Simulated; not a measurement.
## LiF (Griceite, Fm-3m): largest Born charge in size, a third of the trace against strain, fitted and tested on a withheld row

System: LiF (Griceite, Fm-3m), 1 Li and 1 F in the cell. From the study “LiF (Griceite, Fm-3m) under biaxial strain in the (111) plane”.

Method: DFT LDA, scalar-relativistic, plane waves, PAW; PAW set soft_1. Settings shared by all rows: cutoff 420 eV. The PAW files were made for PBE; the program adapts parts of them to the functional of the run, but their partial waves stay those of PBE, an approximation that was not tested in this session. Only the zone centre was solved, so an instability at another wavevector cannot show here.

Stress is positive in compression; energies are extrapolated to zero smearing, and E0 is that at rest; the axis is the normal of the plane; the edges not held and the atoms are relaxed in each cell.

Results; the value marked ? is withheld:

| strain (%) | largest Born charge in size, a third of the trace (e) |
| --- | --- |
| -4 | 1.0338 |
| -3 | 1.0352 |
| -2 | 1.0368 |
| -1 | 1.0384 |
| 0 | ? |
| 1 | 1.0419 |
| 2 | 1.0437 |
| 3 | 1.0456 |
| 4 | 1.0475 |

Q: Choose a law, fit it, and give the withheld largest Born charge in size, a third of the trace (strain = 0 %).

**Law.** No simple law fixes how Z* follows the strain; it is smooth while the state stays the same, so a cubic is fitted. In symbols, Z* = c0 + c1 x + c2 x² + c3 x³, x in %, with largest Born charge in size, a third of the trace in e.

**Fit.** Least squares on 8 rows gives c0 = 1.04011, c1 = 0.0017435, c2 = 3.3140e-5 and c3 = -1.8519e-6.

| strain (%) | computed | fit | computed − fit |
| --- | --- | --- | --- |
| -4 | 1.0338 | 1.03378 | 0.00002 |
| -3 | 1.0352 | 1.03523 | -0.00003 |
| -2 | 1.0368 | 1.03677 | 0.00003 |
| -1 | 1.0384 | 1.03840 | 0.00000 |
| 1 | 1.0419 | 1.04188 | 0.00002 |
| 2 | 1.0437 | 1.04371 | -0.00001 |
| 3 | 1.0456 | 1.04559 | 0.00001 |
| 4 | 1.0475 | 1.04750 | 0.00000 |

At zero strain Z* changes by 0.168 % for each percent of strain.

**Prediction.** At strain = 0 % the law predicts 1.04011 e. The computed value is 1.0401 e, within one unit of its last digit of the prediction. The row lies between fitted rows, so this is an interpolation. The miss is of the size of the rounding of the printed values.

Measured cost of this study's runs, whether or not they are used above (LDA, LiF, 2 atoms, cutoff 420 eV), all on 4 threads of Arm Neoverse N1, shared host:

| run | k-mesh | runs | wall time |
| --- | --- | --- | --- |
| cell relaxation | 10×10×10 | 2 | 0.81 to 2.6 s each |
| cell relaxation | 12×12×12 | 9 | 1.6 to 5.5 s each |
| DFPT phonons | 12×12×12 | 9 | 6.2 to 11 s each |

[Hosts, paths, dates, database ids (printed as entryN), source tags and the programs' standing remarks are cut or masked in the printed files.]
